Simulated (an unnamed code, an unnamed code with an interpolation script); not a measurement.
# G0W0 band structure of MgIn2S4 (Fd-3m), part 2 of 3

Aim: the G0W0 bands of MgIn2S4 (Fd-3m) along the symmetry lines, with the gap off the mesh.

unnamed code; LDA, Wannier functions and G0W0, plane waves, PAW. Known limits of the many-body steps: not at the basis limit; no spin-orbit coupling; coarse k mesh.

So far. Step 2 (LDA bands): The gap is direct, at Γ.

## Step 3: Wannier functions (In:5s In:5p S:3p) on 4×4×4

Localised functions give a small Hamiltonian that interpolates between mesh points at no cost.

This step: maximally localised Wannier functions, LDA, plane waves, PAW; PAW set soft_1.

Input file input.yaml:

```yaml
crystal:
  lattice:
    - [0.0, 5.3435, 5.3435]
    - [5.3435, 0.0, 5.3435]
    - [5.3435, 5.3435, 0.0]
  atoms:
    - { symbol: Mg, position: [0.0, 0.0, 0.0] }
    - { symbol: Mg, position: [0.25, 0.25, 0.25] }
    - { symbol: In, position: [0.625, 0.625, 0.625] }
    - { symbol: In, position: [0.125, 0.625, 0.625] }
    - { symbol: In, position: [0.625, 0.625, 0.125] }
    - { symbol: In, position: [0.625, 0.125, 0.625] }
    - { symbol: S, position: [0.384, 0.384, 0.384] }
    - { symbol: S, position: [0.402, 0.866, 0.866] }
    - { symbol: S, position: [0.384, 0.384, 0.848] }
    - { symbol: S, position: [0.866, 0.402, 0.866] }
    - { symbol: S, position: [0.848, 0.384, 0.384] }
    - { symbol: S, position: [0.866, 0.866, 0.866] }
    - { symbol: S, position: [0.384, 0.848, 0.384] }
    - { symbol: S, position: [0.866, 0.866, 0.402] }
kpoints:
  mp_grid: { grid: [2, 2, 2] }
hamiltonian:
  xc: lda
  pseudopotentials: { kind: paw, paw: { folder: soft_1 }, xc_functional: pbe }
scf:
  occupations: { method: fixed }
  n_extra_bands: 162
output:
  wannier:
    kmesh: [4, 4, 4]
    projections:
      - { species: In, l: s, shell: 5 }
      - { species: In, l: p, shell: 5 }
      - { species: S, l: p, shell: 3 }
    minimise: true
    write_hr: true
    seedname: w
    conv_tol: 1.0e-06
    max_iter: 20000
    stability_check: false
    disentanglement:
      window: [0.23, 17.6]
      frozen_window: [0.23, 9.54]
      conv_tol: 1.0e-08
```

Command:

```console
$ dft run input.yaml --threads 2 --pin off --max-ram 92160MiB --backend cuda --events-out ev --progress --plain --runs-dir out --devices 1 --max-vram 13GiB
```

Numbers of over 12 decimals in the logs are rounded to 6 here.

What it wrote:

```text
[...]
GPUs: using 1 of 1 available (devices: 1).
[...]
GPU FFT provider: cuFFT
GPU libraries: cuBLAS 13.8.2, cuFFT 12.4.0, cuSOLVER 12.3.4
Crystal: 14 atoms, lattice volume = 305.146 Å³
Basis set: ecut = 420 eV, 5961 PW (Γ)
Bands: 222, of which v1, the nominal top of the filled ones, is band 60 counted from 1 (59 counted from 0)
Symmetry: 48 space group operations
[...]
k-points: 3 of 8
[...]
GPU buffer pool allocated for 157464 grid points (all kernels)
[...]
SCF iter   1: F=—  HF=-32600.784067 eV  |F-HF|=—  |Δ(HF+E_count)|=         —  Δρ=3.32e-2  dr2=3.07e0  ethr=3.10e-3  ⟨swp⟩=4.3  Hψ=2322  notcnv=0  defer=476
[...]
SCF iter   8: F=-32599.814840 eV  HF=-32599.814840 eV  |F-HF|=6.11e-9  |Δ(HF+E_count)|=   4.40e-7  Δρ=2.46e-6  dr2=1.59e-8  ethr=8.33e-11  ⟨swp⟩=14.0  Hψ=5835  notcnv=0
SCF 1 converged in 8 iterations: F = -32599.814840 eV  dr2 = 1.59e-8
[...]
NSCF: frozen V_eff on 3 k-points
the band table was solved once the SCF had ended and its energy, with any forces and stress, was formed, with the checks that follow a solve (2577 applications of the Hamiltonian). They found nothing against the state; the energy, forces and stress were not computed again (output.eigenvalues in the input reference)
[...]
the Wannier pass solved 11 of the 64 points of its mesh, and has the states at the others by symmetry: states obtained by the crystal's operations at points that were solved too leave a residual of 5.12e-13 eV (read by the count's bands and the next), within 6.67e-6 eV
SCF converged after 8 iterations
Free energy (F): -32599.814840 eV
[...]
Internal energy: -32599.814840 eV  (E = F + TS)
E sigma→0 (E₀):  -32599.814840 eV
Fermi energy:    6.028020 eV
[...]
--- Band table (eV) ---
  k-point 0: bands = [... 56 lower, 5.8301, 6.0280, 6.0280, 6.0280, 7.7363, 7.7363, 7.7363, 7.8835, ... 158 higher]
  k-point 1: bands = [... 56 lower, 5.5735, 5.6545, 5.9514, 5.9514, 9.0344, 9.0344, 9.1621, 9.2399, ... 158 higher]
  k-point 2: bands = [... 56 lower, 5.6022, 5.6022, 5.8943, 5.8943, 9.3581, 9.3581, 9.6369, 9.6369, ... 158 higher]
Wannier search: line search 1 of at most 20000: gauge-dependent spread (as the search counts it) 20.3177459 Å², largest recent change 2.4e0 Å² against conv_tol 1.0e-6 Å², 0 stops escaped
```

It took 17 s on 1 × NVIDIA H100 80GB HBM3 (shared by 6 runs) with 2 threads of AMD EPYC 7R13 (Zen 3), shared host; peak memory 1.4 GiB.

Numbers from this step:

```
gauge-invariant spread     : 92.90 Å²
diagonal spread            : 0.003134 Å²
off-diagonal spread        : 18.00 Å²
total spread               : 110.9 Å²
least projectability       : 0.2401
localisation steps         : 32
disentanglement steps      : 143
r.m.s. interpolation error : 0.005597 eV
r.m.s. error near the gap  : 0.007212 eV
```

Near the gap the model misses directly solved bands by 7.2 meV r.m.s. and by 79 meV at most in the window tested. This tests the starting bands, not the corrections carried with them.

Wannier functions, by row:

```
function  x (Å)  y (Å)  z (Å)  spread (Å²)  nearest atom  distance (Å)
       1  6.679  6.679  6.679        3.296           In3             0
       2  6.679  4.008  4.008        3.296           In4             0
       3  4.008  4.008  6.679        3.296           In5             0
       4  4.008  6.679  4.008        3.296           In6             0
       5  6.679  6.679  6.679        4.223           In3             0
       6  6.679  6.679  6.679        4.223           In3             0
       7  6.679  6.679  6.679        4.223           In3             0
       8  6.679  4.008  4.008        4.223           In4             0
       9  6.679  4.008  4.008        4.223           In4             0
      10  6.679  4.008  4.008        4.223           In4             0
      11  4.008  4.008  6.679        4.223           In5             0
      12  4.008  4.008  6.679        4.223           In5             0
      13  4.008  4.008  6.679        4.223           In5             0
      14  4.008  6.679  4.008        4.223           In6             0
      15  4.008  6.679  4.008        4.223           In6             0
      16  4.008  6.679  4.008        4.223           In6             0
      17  4.059  4.059  3.851         1.96            S7          0.26
      18  3.851  4.059  4.059         1.96            S7          0.26
      19  4.059  3.851  4.059         1.96            S7          0.26
      20    9.3  6.731  6.523         1.96            S8          0.26
      21  9.507  6.731  6.731         1.96            S8          0.26
      22    9.3  6.523  6.731         1.96            S8          0.26
      23  6.628  6.628  3.851         1.96            S9          0.26
      24  6.836  6.628  4.059         1.96            S9          0.26
      25  6.628  6.836  4.059         1.96            S9          0.26
      26  6.731    9.3  6.523         1.96           S10          0.26
      27  6.523    9.3  6.731         1.96           S10          0.26
      28  6.731  9.507  6.731         1.96           S10          0.26
      29  4.059  6.628  6.836         1.96           S11          0.26
      30  3.851  6.628  6.628         1.96           S11          0.26
      31  4.059  6.836  6.628         1.96           S11          0.26
      32    9.3    9.3  9.507         1.96           S12          0.26
      33  9.507    9.3    9.3         1.96           S12          0.26
      34    9.3  9.507    9.3         1.96           S12          0.26
      35  6.628  4.059  6.836         1.96           S13          0.26
      36  6.836  4.059  6.628         1.96           S13          0.26
      37  6.628  3.851  6.628         1.96           S13          0.26
      38  6.731  6.731  9.507         1.96           S14          0.26
      39  6.523  6.731    9.3         1.96           S14          0.26
      40  6.731  6.523    9.3         1.96           S14          0.26
```

Frozen up to 3.51 eV; above it the model need not follow the bands. The electronic bands at the labelled points (eV, zero at the valence-band top):

```
    point  band 57  band 58  band 59  band 60  band 61  band 62  band 63  band 64
        Γ    -0.20     0.00     0.00     0.00     1.71     1.71     1.71     1.86
  halfway    -0.38    -0.38    -0.17    -0.05     2.24     2.60     2.60     3.08
        X    -0.43    -0.43    -0.13    -0.13     3.33     3.33     3.62     3.62
  halfway    -0.53    -0.47    -0.22    -0.11     3.36     3.40     3.62     3.62
        U    -0.79    -0.54    -0.40    -0.07     3.34     3.51     3.58     3.64
jump to K    -0.79    -0.54    -0.40    -0.07     3.34     3.51     3.58     3.64
  halfway    -0.45    -0.40    -0.25    -0.08     2.47     2.51     2.51     3.09
        Γ    -0.20     0.00     0.00     0.00     1.71     1.71     1.71     1.86
  halfway    -0.41    -0.18    -0.08    -0.08     2.22     2.28     2.28     2.79
        L    -0.45    -0.37    -0.08    -0.08     3.01     3.01     3.13     3.21
  halfway    -0.63    -0.54    -0.32    -0.11     3.20     3.29     3.40     3.53
        W    -0.71    -0.71    -0.30    -0.30     3.56     3.56     3.60     3.60
  halfway    -0.57    -0.57    -0.20    -0.20     3.43     3.43     3.62     3.62
        X    -0.43    -0.43    -0.13    -0.13     3.33     3.33     3.62     3.62
```

The same for Kohn-Sham, solved directly:

```
point  band 57  band 58  band 59  band 60  band 61  band 62  band 63  band 64
    Γ    -0.20     0.00     0.00     0.00     1.71     1.71     1.71     1.86
    X    -0.43    -0.43    -0.13    -0.13     3.33     3.33     3.61     3.61
    U    -0.79    -0.54    -0.40    -0.07     3.33     3.49     3.57     3.62
    K    -0.79    -0.54    -0.40    -0.07     3.33     3.49     3.57     3.62
    Γ    -0.20     0.00     0.00     0.00     1.71     1.71     1.71     1.86
    L    -0.45    -0.37    -0.08    -0.08     3.01     3.01     3.13     3.21
    W    -0.71    -0.71    -0.30    -0.30     3.54     3.54     3.59     3.59
    X    -0.43    -0.43    -0.13    -0.13     3.33     3.33     3.61     3.61
```

## Step 4: G0W0 at every point of the mesh: 2×2×2 mesh, 799 empty bands, screening to 110 eV, PAW set soft_1 files

Now the one-shot GW correction: screening in the RPA, then the self-energy of the levels asked for.

This step: G0W0 on LDA, plane waves, PAW; PAW set soft_1.

input.yaml, the sections that differ from step 3:

```yaml
scf:
  occupations: { method: fixed }
gw:
  n_empty_bands: 799
  ecut_chi: 110.0
  qp_bands: [v24, c5]
  screening: { model: contour_deformation }
# crystal, kpoints, hamiltonian: as in step 3
# output: removed
```

What it wrote:

```text
GPUs: using 1 of 1 available (devices: 1).
[...]
GPU FFT provider: cuFFT
GPU libraries: cuBLAS 13.8.2, cuFFT 12.4.0, cuSOLVER 12.3.4
Crystal: 14 atoms, lattice volume = 305.146 Å³
Basis set: ecut = 420 eV, 5961 PW (Γ)
Bands: 74, of which v1, the nominal top of the filled ones, is band 60 counted from 1 (59 counted from 0)
Symmetry: 48 space group operations
[...]
k-points: 3 of 8
[...]
GPU buffer pool allocated for 157464 grid points (all kernels)
[...]
SCF iter   1: F=—  HF=-32600.773679 eV  |F-HF|=—  |Δ(HF+E_count)|=         —  Δρ=3.29e-2  dr2=3.04e0  ethr=3.10e-3  ⟨swp⟩=5.0  Hψ=731  notcnv=0  defer=30
[...]
SCF iter   8: F=-32599.814840 eV  HF=-32599.814840 eV  |F-HF|=8.14e-9  |Δ(HF+E_count)|=   1.11e-7  Δρ=3.18e-6  dr2=3.04e-8  ethr=8.33e-11  ⟨swp⟩=14.0  Hψ=1218  notcnv=0
SCF 1 converged in 8 iterations: F = -32599.814840 eV  dr2 = 3.04e-8
[...]
G₀W₀ screening: q 1/3
[... further progress lines ...]
[...]
SCF converged after 8 iterations
Free energy (F): -32599.814840 eV
[...]
Internal energy: -32599.814840 eV  (E = F + TS)
E sigma→0 (E₀):  -32599.814840 eV
Fermi energy:    6.028029 eV
[...]
--- Band table (eV) ---
  k-point 0: bands = [... 56 lower, 5.8301, 6.0280, 6.0280, 6.0280, 7.7363, 7.7363, 7.7363, 7.8836, ... 10 higher]
  k-point 1: bands = [... 56 lower, 5.5735, 5.6545, 5.9514, 5.9514, 9.0345, 9.0345, 9.1622, 9.2399, ... 10 higher]
  k-point 2: bands = [... 56 lower, 5.6022, 5.6022, 5.8943, 5.8943, 9.3581, 9.3581, 9.6369, 9.6369, ... 10 higher]
--- G₀W₀: contour deformation, 7 samples at zero and on the imaginary axis and 2 off it, 8 q-points, 799 empty bands' worth ---
  eigenvalues of the whole cell's RPA ε∞ on this k-mesh (on a slab, of 1 + 4πα/V) = 7.9176, 7.9176, 7.9176; static W/v taken at q = 0 is 0.126300
  bands read: the sum over 859 bands ends inside a degenerate multiplet in 2 slots, whose members it reads at an even weight; the widest, k=0: bands 858 to 860 (counted from 1) at 2/3 each
    ik  band        ε_KS         Σx   Σc(E_QP)       V_xc       Z   E_QP_lin       E_QP  E_QP is
     0    37      0.3815   -18.1831     3.6086   -14.0246  0.7561    -0.1729    -0.1683  root
     0    38      0.3815   -18.1831     3.6086   -14.0246  0.7561    -0.1729    -0.1683  root
     0    39      0.3815   -18.1831     3.6086   -14.0246  0.7561    -0.1729    -0.1683  root
     0    40      0.7171   -18.0780     3.7446   -13.7501  0.7478     0.1359     0.1338  root
     0    41      1.3562   -17.3412     3.6487   -13.1241  0.7362     0.7769     0.7878  root
     0    42      1.9071   -16.8746     3.4602   -12.8949  0.7080     1.3977     1.3875  root
     0    43      1.9071   -16.8746     3.4602   -12.8949  0.7080     1.3977     1.3875  root
     0    44      3.6902   -17.8490     2.8599   -14.4437  0.7308     3.1261     3.1447  root
     0    45      3.6902   -17.8490     2.8599   -14.4437  0.7308     3.1261     3.1447  root
     0    46      3.6902   -17.8490     2.8599   -14.4437  0.7308     3.1261     3.1447  root
     0    47      4.2209   -17.6596     2.6768   -14.4622  0.7233     3.6960     3.7004  root
     0    48      4.2209   -17.6596     2.6768   -14.4622  0.7233     3.6960     3.7004  root
     0    49      4.2209   -17.6596     2.6768   -14.4622  0.7233     3.6960     3.7004  root
     0    50      5.3986   -19.0081     2.3623   -16.0958  0.7484     4.8429     4.8486  root
[...]
2    61      9.3581   -10.0392    -4.1455   -14.8745  0.7758    10.0549    10.0479  root
     2    62      9.3581   -10.0392    -4.1455   -14.8745  0.7758    10.0549    10.0479  root
     2    63      9.6369   -10.4132    -4.1287   -15.2287  0.7700    10.3319    10.3237  root
     2    64      9.6369   -10.4132    -4.1287   -15.2287  0.7700    10.3319    10.3237  root
     2    65     11.3627    -6.0007    -4.4704   -11.0329  0.7848    11.9303    11.9245  root
```

Run time: 15 s. Hardware: 1 × NVIDIA H100 80GB HBM3 (shared by 6 runs) with 2 threads; peak memory 1.9 GiB.

This step gave:

- bands summed: 859
- RPA ε∞ on this mesh (eigenvalues): 7.918, 7.918, 7.918
- plane waves in the screening matrix: 821
- q-points in the mesh: 8
- G0W0 gap on the mesh: 2.719 eV
- k of the valence top: 0, 0, 0
- k of the conduction bottom: 0, 0, 0
- starting gap on the mesh: 1.708 eV
- Z at the valence top: 0.7475
- Z at the conduction bottom: 0.7905
- least direct G0W0 gap on the computed points: 2.719 eV

The gap on the mesh goes from 1.71 eV to 2.72 eV, a correction of +1.01 eV. Between the two edge states, bare exchange in place of the xc potential would open the gap by 6.86 eV, and correlation takes back 5.85 eV.

## Step 5: Interpolating the corrections

A script adds the corrections, carried to the Wannier functions and back, to the LDA levels, along the path and on a 9×9×9 mesh.

| Item | Value |
| --- | --- |
| G0W0 gap over the zone | 2.719 eV |
| valence top at | Γ |
| conduction bottom at | Γ |
| starting gap over the zone | 1.708 eV |
| least direct G0W0 gap | 2.719 eV |
| G0W0 gap on the mesh | 2.719 eV |
| valence width, start | 5.647 eV |
| valence width, G0W0 | 5.713 eV |
| gap by a rigid shift | 2.719 eV |

Levels solved directly plus the interpolated quasiparticle correction. Limits: finite bands, cutoff and mesh; no spin-orbit coupling; coarse k mesh. The quasiparticle bands at the labelled points (eV, zero at the valence-band top of each set):

```
    point  band 57  band 58  band 59  band 60  band 61
        Γ    -0.20     0.00     0.00     0.00     2.72
  halfway    -0.41    -0.41    -0.18    -0.04     3.30
        X    -0.47    -0.47    -0.13    -0.13     4.50
  halfway    -0.58    -0.51    -0.20    -0.10     4.52
        U    -0.84    -0.59    -0.33    -0.05     4.49
jump to K    -0.84    -0.59    -0.33    -0.05     4.49
  halfway    -0.44    -0.38    -0.25    -0.08     3.56
        Γ    -0.20     0.00     0.00     0.00     2.72
  halfway    -0.43    -0.20    -0.08    -0.08     3.28
        L    -0.48    -0.39    -0.07    -0.07     4.15
  halfway    -0.67    -0.52    -0.29    -0.09     4.33
        W    -0.77    -0.77    -0.22    -0.22     4.68
  halfway    -0.61    -0.61    -0.16    -0.16     4.58
        X    -0.47    -0.47    -0.13    -0.13     4.50
```

The same for LDA:

```
point  band 57  band 58  band 59  band 60  band 61
    Γ    -0.20     0.00     0.00     0.00     1.71
    X    -0.43    -0.43    -0.13    -0.13     3.33
    U    -0.79    -0.54    -0.40    -0.07     3.33
    K    -0.79    -0.54    -0.40    -0.07     3.33
    Γ    -0.20     0.00     0.00     0.00     1.71
    L    -0.45    -0.37    -0.08    -0.08     3.01
    W    -0.71    -0.71    -0.30    -0.30     3.54
    X    -0.43    -0.43    -0.13    -0.13     3.33
```

Minima of the lowest conduction band, from levels solved directly at the displaced points, plus the interpolated correction; masses are left empty at degenerate points, on flat bands and where the interpolated correction rules the curvature; G0W0 masses are rough. Conduction valleys, by row:

```
point  k (reciprocal lattice)  valleys in the zone  G0W0 level above the valence top (eV)  LDA level above the valence top (eV)  G0W0 principal masses (m_e)  LDA principal masses (m_e)
    Γ       0.000 0.000 0.000                    1                                  2.719                                 1.708                            -                           -
```

Second differences of levels solved directly at the displaced points, plus the interpolated correction, at the quasiparticle band edges; no spin-orbit coupling; left empty where the band is flat or the interpolated correction rules the curvature. Effective masses, by row:

```
 carrier  point  Cartesian direction  band  LDA mass (m_e)  G0W0 mass (m_e)
    hole      Γ                  100    59            0.49            0.471
    hole      Γ                  100    58            0.49            0.471
    hole      Γ                  010    59            0.49            0.471
    hole      Γ                  010    58            0.49            0.471
    hole      Γ                  001    59            0.49            0.471
    hole      Γ                  001    58            0.49            0.471
    hole      Γ                  110    60           1.436            1.231
    hole      Γ                  110    59           0.651              0.7
    hole      Γ                  110    58            0.49            0.471
    hole      Γ                  111    60           1.158            0.958
    hole      Γ                  111    59           0.587            0.602
    hole      Γ                  111    58           0.587            0.602
electron      Γ                  100    61           0.595             0.54
electron      Γ                  100    62           0.323            0.303
electron      Γ                  100    63           0.323            0.303
electron      Γ                  010    61           0.595             0.54
electron      Γ                  010    62           0.323            0.303
electron      Γ                  010    63           0.323            0.303
electron      Γ                  001    61           0.595             0.54
electron      Γ                  001    62           0.323            0.303
electron      Γ                  001    63           0.323            0.303
electron      Γ                  110    61           0.453            0.416
electron      Γ                  110    62           0.389            0.363
electron      Γ                  110    63           0.323            0.303
electron      Γ                  111    61           0.419            0.387
electron      Γ                  111    62           0.364            0.341
electron      Γ                  111    63           0.364            0.341
```

Corrections by starting level (eV, on the run's own energy scale, so only their differences matter):

```
start  correction
-5.65       −0.55
-5.23       −0.49
-4.67       −0.57
-3.65       −0.52
-2.67       −0.56
-2.42       −0.53
-2.23       −0.52
-1.68       −0.57
-1.28       −0.51
-0.63       −0.55
-0.52       −0.50
-0.20       −0.48
 0.00       −0.48
 1.71       +0.53
 1.86       +0.65
 3.33       +0.69
 5.33       +0.56
```

(Part 2 of 3 ends here.)

[Paths, hosts, dates, memory and timing lines, banners, echoed tables and standing remarks are left out of the program output.]

[Logs are printed without paths, hosts, clocks, repeated set-up lines and the standing remarks that a program may print on its own settings, such as how far it seeks lower states.]

[Runs of the session that timed out or met a known fault of the program may be left out.]

[Hosts, paths, dates, database ids (printed as entryN), source tags and the programs' standing remarks are cut or masked in the printed files.]
